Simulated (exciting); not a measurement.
# Core excitons at the S K edge of ZnGa2S4, part 2 of 2

How far do the exchange and direct terms reshape the S K edge of ZnGa2S4?

exciting sodium; X-ray absorption, core-level Bethe-Salpeter equation, exchange and statically screened direct term, Tamm-Dancoff, all-electron LAPW+lo LDA.

So far. Step 6 (Exchange alone): Maxima (height): 1.6 eV (0.45), 3.9 eV (0.56), 4.9 eV (0.55), 8.2 eV (0.46) and 9.5 eV (0.47); 2 lower ones aren't listed. The spectrum is that of the independent-particle run within 1 %. Step 7 (Direct term alone): Maxima (height): 0.0 eV (1.00), 2.6 eV (0.65), 7.2 eV (0.40) and 13.2 eV (0.27). The spectrum is that of the singlet run within 1 %.

## (9) A changed run

In this try the input is made faulty on purpose, to show what that does.

Input file input.xml:

```
<input>
  <title>ZnGa2S4</title>
  <structure speciespath="." autormt="false" epslat="1.0e-5">
    <crystal>
      <basevect>9.8162275548 0.0000000000 0.0000000000</basevect>
      <basevect>0.0000000000 9.8162275548 0.0000000000</basevect>
      <basevect>0.0000000000 0.0000000000 10.1453615696</basevect>
    </crystal>
    <species speciesfile="Ga.xml" rmt="2.240">
      <atom coord="0.5000000000 0.0000000000 0.5000000000"/>
      <atom coord="0.0000000000 0.5000000000 0.5000000000"/>
    </species>
    <species speciesfile="Zn.xml" rmt="2.300">
      <atom coord="0.0000000000 0.0000000000 0.0000000000"/>
    </species>
    <species speciesfile="S.xml" rmt="1.964">
      <atom coord="0.7376746200 0.2623253800 0.7552439300"/>
      <atom coord="0.2623253800 0.7376746200 0.7552439300"/>
      <atom coord="0.2623253800 0.2623253800 0.2447560700"/>
      <atom coord="0.7376746200 0.7376746200 0.2447560700"/>
    </species>
  </structure>
  <groundstate do="skip" xctype="LDA_PW" ngridk="3 3 3" rgkmax="6.5" gmaxvr="14" nempty="8" swidth="0.001" maxscl="100" epsengy="1e-5"/>
  <xs xstype="BSE" ngridk="3 3 2" ngridq="3 3 2" vkloff="0.097 0.273 0.493" rgkmax="6.5" nempty="52" gqmax="3" lmaxapwwf="5" lmaxemat="2" broad="0.01654" tevout="true">
    <energywindow intv="87.446 89.063" points="439"/>
    <screening screentype="full" nempty="3"/>
    <BSE xas="true" xasspecies="3" xasatom="1" xasedge="K" bsetype="singlet" nstlxas="1 48"/>
    <qpointset>
      <qpoint>0 0 0</qpoint>
    </qpointset>
    <plan>
      <doonly task="scrgeneigvec"/>
      <doonly task="scrwritepmat"/>
      <doonly task="screen"/>
      <doonly task="scrcoulint"/>
    </plan>
  </xs>
</input>
```

Input file input.xml for the last start (plan only):

```
  <plan>
    <doonly task="bse"/>
  </plan>
```

Run with:

```console
OMP_NUM_THREADS=1 mpirun -n 2 exciting
OMP_NUM_THREADS=2 exciting
```

Numbers of over 12 decimals in the logs are rounded to 6 here.

Output:

```text
| EXCITING SODIUM started for task scrgeneigvec ( 401)                         =
One-shot GS runs for BSE calculations
One-shot GS runs for k+qmt/2 grids
Info(xsgeneigvec): Generating eigenvectors for Q-point      1
Using screening GS parameters.
Info(xsgeneigvec): Generation of eigenvectors finished
| EXCITING SODIUM started for task scrwritepmat ( 420)                         =
Info(writepmatxs): Momentum matrix elements finished
Info(scrwritepmat): Momentum matrix elements for screening finished
| EXCITING SODIUM started for task screen ( 430)                               =
[...]
Info(setup_bse_block): Setting up RR part of hamiltonian
Info(setup_bse_block): Singlet spin state
Info(bse): Diagonalizing RR Hamiltonian (TDA)
Info(bse): Invoking Lapack routine ZHEEVR
      1728 eigen solutions found in the interval:
         i1=       1 i2=    1728
Info(bse): Writing excition energies and oscillator strengths to text file.
Info(makespectrum_dist): Making spectrum using formula for coupling with time reversed AR basis.
Info(makespectrum_dist): Using formalism for vanishing momentum transfer.
Info(writederived): Writing quantities derived from the macroscopic dielectric function.
Info(bselauncher): Spectrum finished for iqmt=  1
Info(bselauncher): All done for BSE type singlet
```

The job ended after 7.5 min (2 MPI ranks of Intel Xeon at 2.70GHz, shared host).

The input has a fault: far too few empty states in the screening. The spectrum differs from the singlet run by 74 % r.m.s. Moving the earlier curve by -1.6 eV leaves 28 %. The highest maximum lies at -1.5 eV (1.61), against 0.0 eV (1.00). The first bright state moves from -0.27 to -1.58 eV. Too few states underscreen, so the attraction is too strong.

```csv
E (eV),first run,this run
-5.0,0.02,0.04
-4.0,0.03,0.07
-3.0,0.04,0.16
-2.0,0.08,0.75
-1.0,0.23,0.91
0.0,0.99,0.72
1.0,0.68,0.53
2.0,0.58,0.48
3.0,0.59,0.35
4.0,0.42,0.35
5.0,0.38,0.33
6.0,0.34,0.29
7.0,0.39,0.30
8.0,0.35,0.24
9.0,0.31,0.20
10.0,0.19,0.14
11.0,0.19,0.16
12.0,0.23,0.19
13.0,0.27,0.22
14.0,0.27,0.19
15.0,0.23,0.17
16.0,0.20,0.15
17.0,0.22,0.16
```

## (10) Coarser mesh

Changed against the first singlet run: k mesh from 3×3×2 to 2×2×1.

Edit input.xml of step 9 so:

```diff
@@ -23,5 +23,5 @@
   <groundstate do="skip" xctype="LDA_PW" ngridk="3 3 3" rgkmax="6.5" gmaxvr="14" nempty="8" swidth="0.001" maxscl="100" epsengy="1e-5"/>
-  <xs xstype="BSE" ngridk="3 3 2" ngridq="3 3 2" vkloff="0.097 0.273 0.493" rgkmax="6.5" nempty="52" gqmax="3" lmaxapwwf="5" lmaxemat="2" broad="0.01654" tevout="true">
+  <xs xstype="BSE" ngridk="2 2 1" ngridq="2 2 1" vkloff="0.097 0.273 0.493" rgkmax="6.5" nempty="52" gqmax="3" lmaxapwwf="5" lmaxemat="2" broad="0.01654" tevout="true">
     <energywindow intv="87.446 89.063" points="439"/>
-    <screening screentype="full" nempty="3"/>
+    <screening screentype="full" nempty="85"/>
     <BSE xas="true" xasspecies="3" xasatom="1" xasedge="K" bsetype="singlet" nstlxas="1 48"/>
@@ -31,2 +31,4 @@
     <plan>
+      <doonly task="xsgeneigvec"/>
+      <doonly task="writepmatxs"/>
       <doonly task="scrgeneigvec"/>
@@ -35,2 +37,3 @@
       <doonly task="scrcoulint"/>
+      <doonly task="exccoulint"/>
     </plan>
```

Input file input.xml for the last start (plan only):

```
  <plan>
    <doonly task="bse"/>
  </plan>
```

Output:

```text
| EXCITING SODIUM started for task xsgeneigvec ( 301)                          =
One-shot GS runs for BSE calculations
One-shot GS runs for k+qmt/2 grids
Info(xsgeneigvec): Generating eigenvectors for Q-point      1
Info(xsgeneigvec): Generation of eigenvectors finished
| EXCITING SODIUM started for task writepmatxs ( 320)                          =
Info(writepmatxs): Momentum matrix elements finished
| EXCITING SODIUM started for task scrgeneigvec ( 401)                         =
One-shot GS runs for BSE calculations
One-shot GS runs for k+qmt/2 grids
[...]
Info(setup_bse_block): Setting up RR part of hamiltonian
Info(setup_bse_block): Singlet spin state
Info(bse): Diagonalizing RR Hamiltonian (TDA)
Info(bse): Invoking Lapack routine ZHEEVR
       384 eigen solutions found in the interval:
         i1=       1 i2=     384
Info(bse): Writing excition energies and oscillator strengths to text file.
Info(makespectrum_dist): Making spectrum using formula for coupling with time reversed AR basis.
Info(makespectrum_dist): Using formalism for vanishing momentum transfer.
Info(writederived): Writing quantities derived from the macroscopic dielectric function.
Info(bselauncher): Spectrum finished for iqmt=  1
Info(bselauncher): All done for BSE type singlet
```

The job ended after 7.4 min (2 MPI ranks).

Wall time by task: xsgeneigvec 9.4 s, writepmatxs 14 s, scrgeneigvec 9.1 s, scrwritepmat 9.9 s, screen 56 s, scrcoulint 39 s, exccoulint 5 min, bse 2 s.

These settings are cheaper. Against the singlet run the r.m.s. difference is 20 %. The highest maximum lies at 0.7 eV (0.96), against 0.0 eV (1.00). The first bright state moves from -0.27 to -0.40 eV. The lowest bare transition of this run lies at 0.61 eV, against 0.95. A coarse mesh samples few band energies, and it inflates the long-range part of the attraction.

```csv
E (eV),first run,this run
-4.0,0.03,0.02
-3.0,0.04,0.04
-2.0,0.08,0.08
-1.0,0.23,0.26
0.0,0.99,0.67
1.0,0.68,0.80
2.0,0.58,0.60
3.0,0.59,0.54
4.0,0.42,0.52
5.0,0.38,0.39
6.0,0.34,0.30
7.0,0.39,0.36
8.0,0.35,0.26
9.0,0.31,0.14
10.0,0.19,0.18
11.0,0.19,0.25
12.0,0.23,0.26
13.0,0.27,0.31
14.0,0.27,0.27
15.0,0.23,0.18
16.0,0.20,0.22
17.0,0.22,0.20
```

## (11) The levels of theory side by side

```csv
level,curve passes 0.15 (eV),highest maximum (eV),its height
IP,0.6,3.9,0.56
RPA,0.6,3.9,0.56
direct only,-1.3,0.0,1.00
singlet,-1.3,0.0,1.00
```

```csv
E (eV),IP,RPA,direct only,singlet
-4.0,0.01,0.01,0.03,0.03
-3.0,0.01,0.01,0.04,0.04
-2.0,0.02,0.02,0.08,0.08
-1.0,0.03,0.03,0.23,0.23
0.0,0.07,0.07,0.99,0.99
1.0,0.28,0.28,0.68,0.68
2.0,0.43,0.43,0.58,0.58
3.0,0.43,0.43,0.59,0.59
4.0,0.56,0.56,0.42,0.42
5.0,0.55,0.55,0.38,0.38
6.0,0.41,0.41,0.34,0.34
7.0,0.35,0.35,0.39,0.39
8.0,0.45,0.45,0.35,0.35
9.0,0.43,0.43,0.31,0.31
10.0,0.41,0.41,0.19,0.19
11.0,0.24,0.24,0.19,0.19
12.0,0.25,0.25,0.23,0.23
13.0,0.27,0.27,0.27,0.27
14.0,0.34,0.34,0.27,0.27
15.0,0.32,0.32,0.23,0.23
16.0,0.32,0.32,0.20,0.20
17.0,0.31,0.31,0.22,0.22
```

## (12) Results

| Item | Value |
| --- | --- |
| absorber and edge | S K, atom 4 |
| surroundings | nearest neighbours 2 Ga at 2.29 Å and 1 Zn at 2.33 Å (site symmetry m) |
| first bright state | -0.27 eV from the Kohn–Sham onset, on this mesh |
| highest maximum | 0.0 eV |
| cost of the BSE run | 35 min on 2 MPI ranks of Intel Xeon at 2.70GHz, shared host; the last task ran on as many threads |

**Reading.** Is a core exciton bound? Undecided on this mesh: the first bright state (over 5 % of the brightest) lies at -0.27 eV from the Kohn–Sham onset and at -1.21 eV from the lowest bare transition of its own mesh. Changing the half width (eV) from 0.45 to 0.11 alters the spectrum by 39 % r.m.s. Exchange alone changes the independent-particle spectrum by 0.1 % r.m.s. Leaving exchange out of the full kernel changes the spectrum by 0.2 % r.m.s. Binding energies aren't converged on 18 k points, and fine structure above the first lines is partly noise of the mesh. The kernel cutoff is low for a compact core orbital, so the effect of exchange is a lower bound. The zero comes from the unshifted 3×3×3 ground-state mesh; it is exact only where the band minimum lies on that mesh. The Kohn–Sham onset, 2392 eV, is no photon energy (tabulated edge of the element: 2472 eV): the scale needs a rigid shift. Bands and screening come from semilocal DFT, whose small gap overscreens. Vibrations and energy-dependent lifetimes are left out. The structure is a Materials Project entry, computed there, and may be a hypothetical form.

[Banner, clock and machine lines of the logs are left out without a mark of their own.]

[Logs are printed without paths, hosts, clocks, repeated set-up lines and the standing remarks that a program may print on its own settings, such as how far it seeks lower states.]

[Hosts, paths, dates, database ids (printed as entryN), source tags and the programs' standing remarks are cut or masked in the printed files.]
